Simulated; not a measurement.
## A failed many-body run on Cs2InAgCl6 (Fm-3m)

A first try at the G0W0 gap of Cs2InAgCl6 (Fm-3m), what the program said, and an input that works.

Calculated with an electronic-structure code; G0W0 on LDA, plane waves, PAW.

In doubt: one-shot GW on d or f shells is unsure, so the values of those runs are not to be relied on.

## (1) Set-up

It takes space group Fm-3m (No. 225, cubic). The conventional cell has a = 10.469 Å, b = 10.469 Å, c = 10.469 Å, α = 90.00°, β = 90.00°, γ = 90.00°. Nearest to Cs lie 12 Cl at 3.70 Å. Nearest to In lie 6 Cl at 2.51 Å. Nearest to Ag lie 6 Cl at 2.72 Å. Cl has 1 In at 2.51 Å and 1 Ag at 2.72 Å and 4 Cs at 3.70 Å nearest. Farther neighbours and most contacts between anions are not listed.

The cell and positions come from the Crystallography Open Database and are kept as given unless a step says otherwise. Spin-orbit coupling is left out unless a step names it. The default PAW set here is soft_2. Its files were made with PBE.

## (2) First try

The input, input.yaml:

```yaml
crystal:
  lattice:
    - [0.0, 5.2345, 5.2345]
    - [5.2345, 0.0, 5.2345]
    - [5.2345, 5.2345, 0.0]
  atoms:
    - { symbol: Cs, position: [0.25, 0.25, 0.25] }
    - { symbol: Cs, position: [0.75, 0.75, 0.75] }
    - { symbol: In, position: [0.0, 0.0, 0.0] }
    - { symbol: Ag, position: [0.5, 0.5, 0.5] }
    - { symbol: Cl, position: [0.76021, 0.23979, 0.23979] }
    - { symbol: Cl, position: [0.23979, 0.76021, 0.23979] }
    - { symbol: Cl, position: [0.23979, 0.76021, 0.76021] }
    - { symbol: Cl, position: [0.76021, 0.23979, 0.76021] }
    - { symbol: Cl, position: [0.23979, 0.23979, 0.76021] }
    - { symbol: Cl, position: [0.76021, 0.76021, 0.23979] }
kpoints:
  mp_grid: { grid: [2, 2, 2] }
hamiltonian:
  xc: lda
scf:
  occupations: { method: fixed }
gw:
  n_empty_bands: 302
  ecut_chi: 60
  qp_bands: [v3, c3]
  qp_kpoints: band_edges
  screening: { model: contour_deformation }
  NOMEGA: 1
```

The run is started by

```sh
dft run input.yaml --threads 3 --pin off --max-ram 92160MiB --backend cuda --events-out ev --progress --plain --runs-dir out --devices 1 --max-vram 13GiB  # rebuilt from the run's record
```

Numbers of over 12 decimals in the logs are rounded to 6 here.

The program printed:

```text
Error: YAML parse error: error: line 29 column 3: unknown field `NOMEGA`, expected one of n_empty_bands, n_guard_bands, ecut_chi, ecutfock_ratio, q_mesh, qp_bands, qp_kpoints, plasmon_pole_fit_frequency, screening, pair_densities, static_remainder, bse
  --> <input>:29:3
   |
27 |   qp_kpoints: band_edges
28 |   screening: { model: contour_deformation }
29 |   NOMEGA: 1
   |   ^ unknown field `NOMEGA`, expected one of n_empty_bands, n_guard_bands, ecut_chi, ecutfock_ratio, q_mesh, qp_bands, qp_kpoints, plasmon_pole_fit_frequency, screening, pair_densities, static_remainder, bse
```

Elapsed: 0.04 s, on 3 threads of AMD EPYC 7R13 (Zen 3), shared host; peak memory 0.027 GiB.

**Diagnosis.**

The program refused the input before any cycle.

The program's message: “Error: YAML parse error: error: line 29 column 3: unknown field `NOMEGA`, expected one of n_empty_bands, n_guard_bands, ecut_chi, ecutfock_ratio, q_mesh, qp_bands, qp_kpoints, plasmon_pole_fit_frequen …”

The fault: a keyword of another program. The key belongs to another code's input; here the screening cutoff is gw.ecut_chi and the count of bands gw.n_empty_bands.

## (3) A better input

Now the one-shot GW correction: screening in the RPA, then the self-energy of the levels asked for.

input.yaml: that of step 2 with these lines changed.

```diff
@@ -23,4 +23,4 @@
 gw:
-  n_empty_bands: 302
-  ecut_chi: 60
+  n_empty_bands: 501
+  ecut_chi: 84
   qp_bands: [v3, c3]
@@ -28,2 +28 @@
   screening: { model: contour_deformation }
-  NOMEGA: 1
```

The program printed:

```text
GPUs: using 1 of 1 available (devices: 1).
[...]
device memory: the entry about to start is reckoned to put 4.2 GiB on a device that reports 43.7 GiB free (of which the cap on the GPU budget leaves the run 13.0 GiB)
GPU FFT provider: cuFFT
GPU libraries: cuBLAS 13.8.2, cuFFT 12.4.0, cuSOLVER 12.3.4
Crystal: 10 atoms, lattice volume = 286.850 Å³
Basis set: ecut = 420 eV, 5601 PW (Γ)
Bands: 56, of which v1, the nominal top of the filled ones, is band 46 counted from 1 (45 counted from 0)
Symmetry: 48 space group operations
[...]
k-points: 3 of 8
[...]
GPU buffer pool allocated for 125000 grid points (all kernels)
GPU transforms: local potential and band sums: pruned to the plane-wave sphere, on 50×50×50
[...]
SCF iter   1: F=—  HF=-30203.227773 eV  |F-HF|=—  |Δ(HF+E_count)|=         —  Δρ=6.97e-3  dr2=1.31e-1  ethr=1.77e-3  ⟨swp⟩=5.0  Hψ=565  notcnv=0  defer=17
[...]
0    44      2.9985   -21.2619     3.3142   -16.9818  0.7487     2.0063     2.0326  root
     0    45      3.8817   -28.4710     3.6837   -24.1628  0.7477     3.2468     3.2572  root
     0    46      3.8817   -28.4710     3.6837   -24.1628  0.7477     3.2468     3.2572  root
     0    47      4.7634   -10.0366    -3.7294   -14.8159  0.7934     5.8353     5.8132  root
     0    48      8.7429    -4.7188    -3.7822    -9.4271  0.8197     9.6885     9.6690  root
     0    49      8.8880    -6.1850    -3.9649   -11.1289  0.8043     9.8912     9.8669  root
     1    44      2.7888   -21.1377     3.2301   -16.9855  0.7484     1.8420     1.8668  root
     1    45      3.3152   -27.8048     3.9390   -23.1501  0.7396     2.5838     2.5996  root
[...]
2    46      3.8780   -28.4642     3.6729   -24.1714  0.7479     3.2478     3.2580  root
     2    47      7.3409   -13.6975    -3.5255   -18.3301  0.7698     8.4533     8.4480  root
     2    48      9.3126   -10.9479    -4.7312   -16.8495  0.7628    10.5466    10.4831  root
     2    49     10.1160    -5.5394    -3.8112   -10.3511  0.8115    11.1397    11.1165  root
[key lines of the parts left out:]
SCF converged after 8 iterations
Free energy (F): -30203.185192 eV
Fermi energy:    3.881655 eV
```

The job ended after 8.2 s (1 × NVIDIA H100 80GB HBM3 (shared by 6 runs) with 3 threads; peak memory 1.5 GiB; 11 s of CPU time).

Reading the cycles: dr2 is the Hartree energy of the density residual (eV), the measure of convergence; HF is the Harris–Foulkes estimate of the energy, which meets the free energy F at convergence.

This step gave:

```yaml
bands_summed: 547
rpa_eps_infinity_on_this_mesh_eigenvalues: 4.300, 4.300, 4.300
plane_waves_in_the_screening_matrix: 531
q_points_in_the_mesh: 8
g0w0_gap_on_the_mesh: 2.555 eV
k_of_the_valence_top: 0, -0.5, -0.5
k_of_the_conduction_bottom: 0, 0, 0
starting_gap_on_the_mesh: 0.8817 eV
z_at_the_valence_top: 0.7479
z_at_the_conduction_bottom: 0.7934
least_direct_g0w0_gap_on_the_computed_points: 2.556 eV
```

The gap on the mesh goes from 0.88 eV to 2.56 eV, a correction of +1.67 eV. Between the two edge states, bare exchange in place of the xc potential would open the gap by 9.07 eV, and correlation takes back 7.40 eV.

## (4) Results

```yaml
first_try: refused after 0.04 s
better_run: G0W0 gap on the mesh 2.56 eV (2×2×2 mesh, 501 empty bands, screening to 84 eV)
```

In words: The second run differs in: empty bands, screening cutoff (eV) and NOMEGA. Bands and cutoff are finite, so the gap is not at the basis limit. The miss can reach some tenths of an eV and take either sign; the mesh is an error of its own. The 2×2×2 mesh is coarse for this cell (its supercell is 15 Å along the shortest edge). The RPA ε∞ on it, from the LDA start, is 4.30; such meshes misread the long-range screening, most where the gap is narrow. A d shell, filled or nearly so, lies near the gap. One-shot GW converges very slowly in bands there, not always from below, and on a semilocal start the gap tends to come out low; starts rich in exact exchange can overshoot instead. The many-body steps are scalar-relativistic: spin-orbit coupling is not in them.

[Paths, hosts, dates, memory and timing lines, banners, echoed tables and standing remarks are left out of the program output.]

[Logs are printed without paths, hosts, clocks, repeated set-up lines and the standing remarks that a program may print on its own settings, such as how far it seeks lower states.]

[Runs of the session that timed out or met a known fault of the program may be left out.]

[Cells called generated may have been cut or substituted from an entry of the Crystallography Open Database or the Materials Project.]

[Hosts, paths, dates, database ids (printed as entryN), source tags and the programs' standing remarks are cut or masked in the printed files.]
